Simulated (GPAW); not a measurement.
# Magnetic state of Sr2Fe2S2OF2 from several starts, part 2 of 2

A self-consistent run ends on one state, which hangs on the start. Several orders of Sr2Fe2S2OF2 are started in GPAW and their energies compared.

GPAW 26.7.0; PBE with U = 4.5 eV on Fe d; plane waves with GPAW's PAW setups, scalar-relativistic.

So far. Step 2 (Start 1: ferro ++): After 18 cycles the largest moment stands at 3.58 μB.

### 3. Order 2, typed as antiferro +-

Reversing part of the moments tests the sign of the couplings between them.

Input file order2.py:

```python
import json
import numpy as np
from ase import Atoms
from ase.parallel import paropen, parprint
from gpaw import GPAW

atoms = Atoms(['Sr', 'Sr', 'Fe', 'Fe', 'S', 'S', 'O', 'F', 'F'],
    cell=[[-2.02, 2.02, 8.999],
         [2.02, -2.02, 8.999],
         [2.02, 2.02, -8.999]],
    scaled_positions=[[0.671, 0.671, 0.0],
         [0.329, 0.329, 0.0],
         [0.0, 0.5, 0.5],
         [0.5, 0.0, 0.5],
         [0.09381, 0.09381, 0.0],
         [0.90619, 0.90619, 0.0],
         [0.5, 0.5, 0.0],
         [0.25, 0.75, 0.5],
         [0.75, 0.25, 0.5]],
    pbc=True,
    magmoms=[0.0, 0.0, 4.0, -4.0, 0.0, 0.0, 0.0, 0.0, 0.0])
atoms.calc = GPAW(mode={'name': 'pw', 'ecut': 700},
    xc='PBE',
    kpts={'size': (8, 8, 8), 'gamma': True},
    occupations={'name': 'fermi-dirac', 'width': 0.05},
    convergence={'density': 1e-05, 'energy': 1e-05},
    maxiter=200,
    setups={'Fe': ':d,4.5'},
    symmetry={'tolerance': 1e-4},
    txt='order2.txt')
e = atoms.get_potential_energy(force_consistent=True)
res = {'free_energy': e, 'energy_sigma0': atoms.get_potential_energy(), 'fermi_energy': atoms.calc.get_fermi_level()}
res['moments'] = atoms.get_magnetic_moments().tolist()
res['total'] = atoms.get_magnetic_moment()
parprint('site moments (muB):', np.round(res['moments'], 3))
parprint(f"total moment: {res['total']:.3f} muB")
parprint(f'free energy: {e:.6f} eV')
atoms.calc.write('order2.gpw')
with paropen('results.json', 'w') as f:
    json.dump(res, f)
```

Command:

```bash
$ OMP_NUM_THREADS=1 mpirun -n 8 gpaw python order2.py > order2.log
```

What it wrote:

```text
UserWarning: The angles between your unit-cell vectors are 155.3, 155.3 and 35.2 degrees.  Results may be wrong!  Please Niggli-reduce your unit-cell so that the angles are closer to 90 degrees:

  from ase.build import niggli_reduce
  niggli_reduce(atoms)

UserWarning: The angles between your unit-cell vectors are 155.3, 155.3 and 35.2 degrees.  Results may be wrong!  Please Niggli-reduce your unit-cell so that the angles are closer to 90 degrees:

  from ase.build import niggli_reduce
  niggli_reduce(atoms)

UserWarning: The angles between your unit-cell vectors are 155.3, 155.3 and 35.2 degrees.  Results may be wrong!  Please Niggli-reduce your unit-cell so that the angles are closer to 90 degrees:

  from ase.build import niggli_reduce
  niggli_reduce(atoms)

UserWarning: The angles between your unit-cell vectors are 155.3, 155.3 and 35.2 degrees.  Results may be wrong!  Please Niggli-reduce your unit-cell so that the angles are closer to 90 degrees:

  from ase.build import niggli_reduce
  niggli_reduce(atoms)

UserWarning: The angles between your unit-cell vectors are 155.3, 155.3 and 35.2 degrees.  Results may be wrong!  Please Niggli-reduce your unit-cell so that the angles are closer to 90 degrees:

  from ase.build import niggli_reduce
  niggli_reduce(atoms)

UserWarning: The angles between your unit-cell vectors are 155.3, 155.3 and 35.2 degrees.  Results may be wrong!  Please Niggli-reduce your unit-cell so that the angles are closer to 90 degrees:

  from ase.build import niggli_reduce
  niggli_reduce(atoms)

UserWarning: The angles between your unit-cell vectors are 155.3, 155.3 and 35.2 degrees.  Results may be wrong!  Please Niggli-reduce your unit-cell so that the angles are closer to 90 degrees:

  from ase.build import niggli_reduce
  niggli_reduce(atoms)

UserWarning: The angles between your unit-cell vectors are 155.3, 155.3 and 35.2 degrees.  Results may be wrong!  Please Niggli-reduce your unit-cell so that the angles are closer to 90 degrees:

  from ase.build import niggli_reduce
  niggli_reduce(atoms)

site moments (muB): [ 0.     0.     3.548 -3.548 -0.    -0.     0.     0.     0.   ]
total moment: 0.000 muB
free energy: -54.888220 eV

--- order2.txt ---
Input parameters:
  mode=PW(ecut=700),
  convergence={'density': 1e-05, 'energy': 1e-05},
  kpts=MonkhorstPack(size=(8, 8, 8), gamma=True),
  maxiter=200,
  occupations=Occupations(name='fermi-dirac', width=0.05),
  setups={'Fe': ':d,4.5'},
  symmetry=Symmetry(tolerance=0.0001),
  xc=XC(name='PBE')

Diagonalizing LCAO Hamiltonian
Converting LCAO to pw mode

       S

       Sr

       O

       SrF

            F

       S
         Fe
            Fe

Atoms  # Å, Bohr magnetons
|   | symbol |         x |         y |         z |    initial magnetic moments |
|---|--------|-----------|-----------|-----------|-----------------------------|
| 0 |     Sr |  0.000000 | -0.000000 | 12.076658 | ( 0.0000,  0.0000,  0.0000) |
| 1 |     Sr | -0.000000 |  0.000000 |  5.921342 | ( 0.0000,  0.0000,  0.0000) |
| 2 |     Fe |  2.020000 |  0.000000 |  0.000000 | ( 0.0000,  0.0000,  4.0000) |
| 3 |     Fe |  0.000000 |  2.020000 |  0.000000 | ( 0.0000,  0.0000, -4.0000) |
| 4 |      S |  0.000000 | -0.000000 |  1.688392 | ( 0.0000,  0.0000,  0.0000) |
| 5 |      S |  0.000000 | -0.000000 | 16.309608 | ( 0.0000,  0.0000,  0.0000) |
| 6 |      O |  0.000000 |  0.000000 |  8.999000 | ( 0.0000,  0.0000,  0.0000) |
| 7 |      F |  2.020000 |  0.000000 |  4.499500 | ( 0.0000,  0.0000,  0.0000) |
| 8 |      F | -0.000000 |  2.020000 |  4.499500 | ( 0.0000,  0.0000,  0.0000) |

Unit cell  # Å
| periodic |         x |         y |         z |  lengths |     angles |
|----------|-----------|-----------|-----------|----------|------------|
|      yes | -2.020000 |  2.020000 |  8.999000 | 9.441547 | 155.292368 |
|      yes |  2.020000 | -2.020000 |  8.999000 | 9.441547 | 155.292368 |
|      yes |  2.020000 |  2.020000 | -8.999000 | 9.441547 |  35.223837 |

Number of symmetries: 8

BZ-sampling:
  Number of BZ points: 512
  Number of IBZ points: 95

  Monkhorst-Pack size: [8, 8, 8]
  Monkhorst-Pack shift: [0.0625, 0.0625, 0.0625]

Plane wave coefficients: 6215
Cutoff: 700.0 eV

Spin-components: 2 (collinear spins)
Bands:           45
Projectors:      47
Spin-degeneracy: 1
Datatype:        complex128

Parallelization:
  kpt:    8
  domain: 1
  band:   1

Density:
  Valence electrons: 68.0
  Components: 2
  Grid points: [60 60 60]
  Charge: 0.0  # |e|

Potential:
  Grid points: [60 60 60]

[... setups left out ...]
Reference energy: -271416.702882  # eV

eigensolver:
  PPCG
  Converge bands: occupied
  niter=2

density mixing:
  MSR1-Mixer
  Pratt-step length: 0.05
  Maximum mixing coefficient: 0.75
  Old densities: 10
  SVD Regularization: 0.005
  Good broyden scale: 1.0
  Trust region scale: 1.0
  Backstep threshold: 4.0
  History deletion threshold: 6.0
  Fourier metric: weight=20.0, sigma=0.015

occupation numbers:
  Fermi-Dirac:
    width: 0.0500  # eV

poisson solver:
  ecut: 5600.0  # eV

xc functional:
  name: PBE with 2 nearest neighbor stencil

convergence criteria:
- Maximum integral of absolute [dens]ity change: 1e-05 electrons / valence electron
- Maximum [total energy] change in last 3 cyles: 1e-05 eV / valence electron
- Maximum integral of absolute [eigenst]ate change: 4e-08 eV^2 / valence electron
maximum number of iterations: 200

SCF iterations
|iter     |      energy | eigst |  dens |  magmom |
|---------|-------------|-------|-------|---------|
|iter:   1|  -54.025010 | +0.17 |       |  -0.0000|
|iter:   2|  -53.626580 | -1.04 | -1.03 |  -0.0000|
|iter:   3|  -53.601061 | -0.43 | -1.07 |  +0.0000|
|iter:   4|  -54.343321 | -1.28 | -1.31 |  +0.0000|
|iter:   5|  -54.673504 | -1.44 | -1.56 |  +0.0000|
|iter:   6|  -54.871747 | -2.06 | -1.81 |  +0.0000|
|iter:   7|  -54.884098 | -3.15 | -2.38 |  +0.0000|
|iter:   8|  -54.887586 | -3.61 | -2.67 |  +0.0000|
|iter:   9|  -54.888180 | -4.14 | -2.97 |  -0.0000|
|iter:  10|  -54.888212c| -5.40 | -3.45 |  -0.0000|
|iter:  11|  -54.888219c| -6.03 | -3.88 |  -0.0000|
|iter:  12|  -54.888220c| -6.72 | -4.33 |  -0.0000|
|iter:  13|  -54.888220c| -7.56c| -4.90 |  -0.0000|
|iter:  14|  -54.888220c| -7.80c| -5.26c|  +0.0000|

Converged in 14 steps
Energy contributions relative to reference atoms: (reference = -271416.702882)

Energy contributions:
  Kinetic:         111.152581
  Coulomb:         -96.264887
  Zero:              0.082204
  External:          0.000000
  Xc:              -69.858118
  Entropy:          -0.000000
  Spinorbit:         0.000000
  ----------------------------
  Free energy:     -54.888220
  Extrapolated:    -54.888220

dipole moment: (-34.456291, -34.456291, 110.484768)  # |e|*Ang

Total magnetic moment: (0.000000, 0.000000, 0.000000)

Local magnetic moments
|        x |        y |         z |
|----------|----------|-----------|
| 0.000000 | 0.000000 |  0.000000 |  # Sr   0
| 0.000000 | 0.000000 |  0.000000 |  # Sr   1
| 0.000000 | 0.000000 |  3.548203 |  # Fe   2
| 0.000000 | 0.000000 | -3.548203 |  # Fe   3
| 0.000000 | 0.000000 | -0.000000 |  # S    4
| 0.000000 | 0.000000 | -0.000000 |  # S    5
| 0.000000 | 0.000000 |  0.000000 |  # O    6
| 0.000000 | 0.000000 |  0.000000 |  # F    7
| 0.000000 | 0.000000 |  0.000000 |  # F    8

Fermi level: 7.429
Eigenvalues  # (at kpt = [0.000, 0.000, 0.000])
| band index |      eig [eV] | occ [0-1] |      eig [eV] | occ [0-1] |
|------------|---------------|-----------|---------------|-----------|
|          0 |       -27.865 |     1.000 |       -27.865 |     1.000 |
|        ... |               |           |               |           |
|         26 |         2.556 |     1.000 |         2.556 |     1.000 |
|         27 |         3.539 |     1.000 |         3.539 |     1.000 |
|         28 |         4.462 |     1.000 |         4.462 |     1.000 |
|         29 |         4.759 |     1.000 |         4.759 |     1.000 |
|         30 |         4.789 |     1.000 |         4.789 |     1.000 |
|         31 |         5.074 |     1.000 |         5.074 |     1.000 |
|         32 |         5.212 |     1.000 |         5.212 |     1.000 |
|         33 |         5.513 |     1.000 |         5.513 |     1.000 |
|         34 |         9.197 |     0.000 |         9.197 |     0.000 |
|         35 |         9.286 |     0.000 |         9.286 |     0.000 |
|         36 |         9.367 |     0.000 |         9.367 |     0.000 |
|         37 |         9.492 |     0.000 |         9.492 |     0.000 |
|         38 |         9.548 |     0.000 |         9.548 |     0.000 |
|         39 |        10.507 |     0.000 |        10.507 |     0.000 |
|         40 |        10.676 |     0.000 |        10.676 |     0.000 |
|         41 |        11.338 |     0.000 |        11.338 |     0.000 |
|        ... |               |           |               |           |
|         44 |        13.463 |     0.000 |        13.463 |     0.000 |

Gap: 3.024 eV
Transition (v -> c):
  (s=0, k=54, n=33, [0.38, 0.25, 0.12]) -> (s=0, k=61, n=34, [0.50, 0.00, 0.00])
Direct/indirect transitions are different
Direct gap: 3.202 eV
Transition at: (s=1->0, k=61, n=33, [0.50, 0.00, 0.00])
```

Spin moment in the augmentation sphere by atom:

```
atom  spin moment in the augmentation sphere (μB)
 Sr1                                         0.00
 Sr2                                         0.00
 Fe3                                         3.55
 Fe4                                        -3.55
  S5                                         0.00
  S6                                         0.00
  O7                                         0.00
  F8                                         0.00
  F9                                         0.00
```

This step gave:

```
magnetization : 0 μB
final state   : antiferromagnetic
```

It lies 54.0 meV a seeded atom under the first start, and its largest moment is 3.55 μB against 3.58 μB.

### 4. Start 3: no spin polarisation

A run without seeds gives the energy of the state without moments.

nospin.py is the script of step 3 with these lines changed:

```diff
@@ -19,4 +19,3 @@
          [0.75, 0.25, 0.5]],
-    pbc=True,
-    magmoms=[0.0, 0.0, 4.0, -4.0, 0.0, 0.0, 0.0, 0.0, 0.0])
+    pbc=True)
 atoms.calc = GPAW(mode={'name': 'pw', 'ecut': 700},
@@ -29,11 +28,7 @@
     symmetry={'tolerance': 1e-4},
-    txt='order2.txt')
+    txt='nospin.txt')
 e = atoms.get_potential_energy(force_consistent=True)
 res = {'free_energy': e, 'energy_sigma0': atoms.get_potential_energy(), 'fermi_energy': atoms.calc.get_fermi_level()}
-res['moments'] = atoms.get_magnetic_moments().tolist()
-res['total'] = atoms.get_magnetic_moment()
-parprint('site moments (muB):', np.round(res['moments'], 3))
-parprint(f"total moment: {res['total']:.3f} muB")
 parprint(f'free energy: {e:.6f} eV')
-atoms.calc.write('order2.gpw')
+atoms.calc.write('nospin.gpw')
 with paropen('results.json', 'w') as f:
```

Command:

```bash
$ OMP_NUM_THREADS=1 mpirun -n 8 gpaw python nospin.py > nospin.log
```

What it wrote:

```text
UserWarning: The angles between your unit-cell vectors are 155.3, 155.3 and 35.2 degrees.  Results may be wrong!  Please Niggli-reduce your unit-cell so that the angles are closer to 90 degrees:

  from ase.build import niggli_reduce
  niggli_reduce(atoms)

[...]
|         39 |         9.919 |     0.000 |
|         40 |        10.321 |     0.000 |
|         41 |        11.430 |     0.000 |
|        ... |               |           |
|         44 |        13.567 |     0.000 |

Gap: 1.798 eV
Transition (v -> c):
  (s=0, k=54, n=33, [0.50, 0.50, 0.00]) -> (s=0, k=58, n=34, [0.50, 0.50, 0.50])
Direct/indirect transitions are different
Direct gap: 2.003 eV
Transition at: (s=0, k=54, n=33, [0.50, 0.50, 0.00])

[key lines of the parts left out:]
Free energy:     -50.249437
Converged in 14 steps
dipole moment: (-34.455391, -34.455391, 110.445972)  # |e|*Ang
Fermi level: 7.319
```

Numbers from this step:

* final state: non-magnetic (no spin polarisation)

It lies 2265 meV a seeded atom over the first start.

### 5. The states side by side

These are free energies at a smearing of 0.05 eV, so its entropy term is in the differences. They are divided by the number of seeded atoms, so that cells of unlike size compare.

Orders:

```
               start        final state  typed order kept  energy over the lowest (meV a seeded atom)  largest site moment (μB)  net moment (μB a primitive cell)  mesh matched
            ferro ++      ferromagnetic               yes                                          54                     3.575                                 8           yes
        antiferro +-  antiferromagnetic               yes                                           0                     3.548                                 0           yes
no spin polarisation       non-magnetic                 -                                        2319                         0                                 0           yes
```

### 6. Summary of results

```yaml
lowest_state_found: antiferromagnetic (typed antiferro +-)
largest_site_moment: 3.55 μB
next_state: ferromagnetic, 54.0 meV a seeded atom higher
run_without_spin_seeds_over_the_lowest: 2319 meV a seeded atom
```

In words: The lowest state found is antiferromagnetic, reached from the start antiferro +-, with moments up to 3.55 μB. The next state costs 54 meV a seeded atom. This is the lowest of 3 finished starts, no proof of the ground state. Under a U a part-filled d shell can order its orbitals; no such lower state was searched for, and the cell's symmetry can forbid it.

[Logs and program files are shortened in this print: banners, set-up blocks, solver, clock and traceback lines can be left out without a mark of their own.]

[Logs are printed without paths, hosts, clocks, repeated set-up lines and the standing remarks that a program may print on its own settings, such as how far it seeks lower states.]

[Hosts, paths, dates, database ids (printed as entryN), source tags and the programs' standing remarks are cut or masked in the printed files.]

[Where a cell is said to come from a database of computed structures, the database is the Materials Project.]
